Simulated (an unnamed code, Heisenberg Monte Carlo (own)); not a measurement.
# MnTlCl3: checking a spin model with pencil and paper

Task: from a short table of exchange couplings for MnTlCl3, derive the molecular field and what follows from it.

Calculated with the unnamed code; PBEsol with U = 3.2 eV on Mn d; plane-wave spin-polarised DFT, collinear, default PAW files, exchange couplings from one run's states.

In doubt: couplings from runs with rigid moments are approximate, which bears on exchange couplings and what follows from them.

### 1. The structure

It takes space group Pm-3m (No. 221, cubic). The conventional cell has a = 5.069 Å, b = 5.069 Å, c = 5.069 Å, α = 90.00°, β = 90.00°, γ = 90.00°. Nearest to Mn lie 6 Cl at 2.53 Å. Tl has 12 Cl at 3.58 Å nearest. Cl has 2 Mn at 2.53 Å nearest. Farther neighbours and most contacts between anions are not listed.

### 2. The couplings

Contents of input.yaml:

```yaml
crystal:
  lattice:
    - [10.138546, 0.0, 0.0]
    - [5.069273, 5.069273, 0.0]
    - [5.069273, 0.0, 5.069273]
  atoms:
    - { symbol: Mn, position: [0.75, 0.5, 0.5], spin: 4.4 }
    - { symbol: Mn, position: [0.25, 0.5, 0.5], spin: -4.4 }
    - { symbol: Tl, position: [0.0, 0.0, 0.0] }
    - { symbol: Tl, position: [0.5, 0.0, 0.0] }
    - { symbol: Cl, position: [0.5, 0.5, 0.5] }
    - { symbol: Cl, position: [0.0, 0.5, 0.5] }
    - { symbol: Cl, position: [0.0, 0.5, 0.0] }
    - { symbol: Cl, position: [0.5, 0.5, 0.0] }
    - { symbol: Cl, position: [0.0, 0.0, 0.5] }
    - { symbol: Cl, position: [0.5, 0.0, 0.5] }
magnetization:
  spin_polarized: true
kpoints:
  mp_grid: { grid: [3, 6, 6] }
  band_path:
    path:
      - [0.0, 0.0, 0.0]
      - [0.0, 0.5, 0.0]
      - [0.25, 0.625, 0.25]
      - [0.75, 0.75, 0.375]
      - [0.0, 0.0, 0.0]
      - [0.5, 0.5, 0.5]
      - [0.5, 0.75, 0.25]
    npoints: 11
hamiltonian:
  xc: pbesol
  hubbard:
    sites: [{ species: Mn, l: d, u_eff: 3.2, starting_ns: occupation_matrices }]
    projectors: ortho-atomic
scf:
  occupations: { method: fermi_dirac, width: 0.1 }
  lower_state_search: "off"
output:
  write_bands: true
  eigenstates:
    nscf_kmesh: { grid: [3, 6, 6] }
    top_band: c98
    exchange_couplings: { magnetic: [{ species: Mn }] }
checkpoint:
  read: ground.run
```

The run is started by

```sh
dft run input.yaml --threads 4 --pin off --max-ram 8192MiB --backend cpu --events-out ev --progress --plain --runs-dir out
```

Numbers of over 12 decimals in the logs are rounded to 6 here.

The program printed:

```text
[...]
k-point 0 ↑: bands = [... 45 lower, 3.4253, 3.4253, 3.4331, 3.4331, 7.5950, 8.1118, 8.1118, 8.1118, ... 12 higher]
  k-point 1 ↑: bands = [... 45 lower, 3.2698, 3.4269, 3.4283, 3.4316, 7.9415, 8.1162, 8.1319, 8.1319, ... 12 higher]
  k-point 2 ↑: bands = [... 45 lower, 2.9504, 3.1645, 3.4285, 3.4300, 7.8373, 7.9941, 8.1308, 8.2178, ... 12 higher]
  k-point 9 ↓: bands = [... 45 lower, 3.0611, 3.1708, 3.4177, 3.5725, 7.8508, 8.0612, 8.1683, 8.2195, ... 12 higher]
Occupation matrices written to <dir>
[key lines of the parts left out:]
SCF converged after 13 iterations
Magnetization: 0.0000 μB (49.0000 up, 49.0000 down)
Free energy (F): -36702.229788 eV
Fermi energy:    5.673856 eV
```

Run time: 2.5 min. Hardware: 4 threads of Arm Neoverse V1, shared host; peak memory 2.4 GiB; 9.5 min of CPU time.

This run about the antiferromagnetic state, at constrained moments, gave the couplings below. The convention is E = −Σ J_ij e_i·e_j over ordered pairs of unit vectors, so every pair counts twice and J > 0 favours parallel moments. The Mn atoms that carry the moments see the same couplings, so one of them stands for all; s is +1 for neighbours whose moment is parallel in this state and −1 for opposed ones.

```csv
distance (Å),neighbours z,s,J (meV)
5.07,6,-1,-2.34
7.17,12,+1,-0.118
```

Shells beyond 7.17 Å are left out: from this cut on the running sum stays, over the next shells, within 2.5 % of the sum out to 10.1 Å, so closeness to the program's value is partly built in; the exercise shows the formula.

### 3. The molecular field

In mean field each spin sees h = 2 J₀ m along its own direction, with J₀ = Σ z s J (the 2 comes from counting each pair twice). For classical unit spins m = coth x − 1/x with x = h/k_BT, which is x/3 for small x, so order sets in at k_BT = 2 J₀/3.

| distance (Å) | z × s × J | term (meV) | running J₀ (meV) | 2 J₀/3k_B (K) |
| --- | --- | --- | --- | --- |
| 5.07 | 6 × (-1) × (-2.34) | 14.0 | 14.0 | 109 |
| 7.17 | 12 × (+1) × (-0.118) | -1.42 | 12.6 | 97.7 |

With k_B = 0.08617 meV/K: T = 2 × 12.62 / (3 × 0.08617) = 97.7 K. The program, summing all shells, gives 98.7 K.

### 4. A check against total energies

The energy of a collinear order is −Σ z s J a spin, with the signs s of that order. Summed by program over every pair out to 10.1 Å, against the free energies of self-consistent runs at a smearing of 0.1 eV (meV a magnetic atom, above «antiferro q=(1/2,1/2,1/2) +−»; q in fractions of the reciprocal vectors of the smallest cell):

| typed order | from the couplings | self-consistent | largest moment (μB) |
| --- | --- | --- | --- |
| antiferro q=(0,1/2,1/2) +− | 7.56 | 8.80 | 4.44 |
| antiferro q=(0,0,1/2) +− | 16.8 | 20.8 | 4.45 |
| ferro + | 28.2 | 36.2 | 4.47 |

### 5. Outcome

```yaml
j0_from_the_table: 12.6 meV
mean_field_temperature_by_hand: 97.7 K
mean_field_temperature_of_the_program: 98.7 K
```

The table gives J₀ = 12.6 meV and a mean-field temperature of 97.7 K, 1.0 % from the program's value. Summed by distance, the neighbours at 5.07 Å support the order most, with 14.0 meV. The negative terms, 1 of 2, work against the order and lower J₀ by 1.42 meV together. The couplings miss the energies of the other orders by up to 22 %; leaving out the last 1 Å of pairs moves the sums by under 0.01 meV. Fluctuations lower the estimate: 62.0 K by Tyablikov, 64.0 K by Monte Carlo (own code), smoothed heat-capacity peak and 70.0 K by its susceptibility peak, against 98.7 K in mean field.

What this leaves open: In sibling runs with other settings (the kind of rotation and the functional; 5 of 5 at rigid moments) the mean-field temperature, where this order stays the lowest by its couplings, runs from 125 to 153 K. This exercise is set only for crystals whose listed pairs give the program's mean-field value within 4 %, so that agreement is no test of the method. Temperatures are for classical spins of fixed length. The cell is a computed entry of a database, at its computed volume; whether it is the phase that this substance takes at low temperature was not checked, so the results belong to this structure alone. The program's own search for lower states was off in the run that this rests on.

[Logs and program files are shortened in this print: banners, set-up blocks, solver, clock and traceback lines can be left out without a mark of their own.]

[Logs are printed without paths, hosts, clocks, repeated set-up lines and the standing remarks that a program may print on its own settings, such as how far it seeks lower states.]

[Hosts, paths, dates, database ids (printed as entryN), source tags and the programs' standing remarks are cut or masked in the printed files.]

[Where a cell is said to come from a database of computed structures, the database is the Materials Project.]
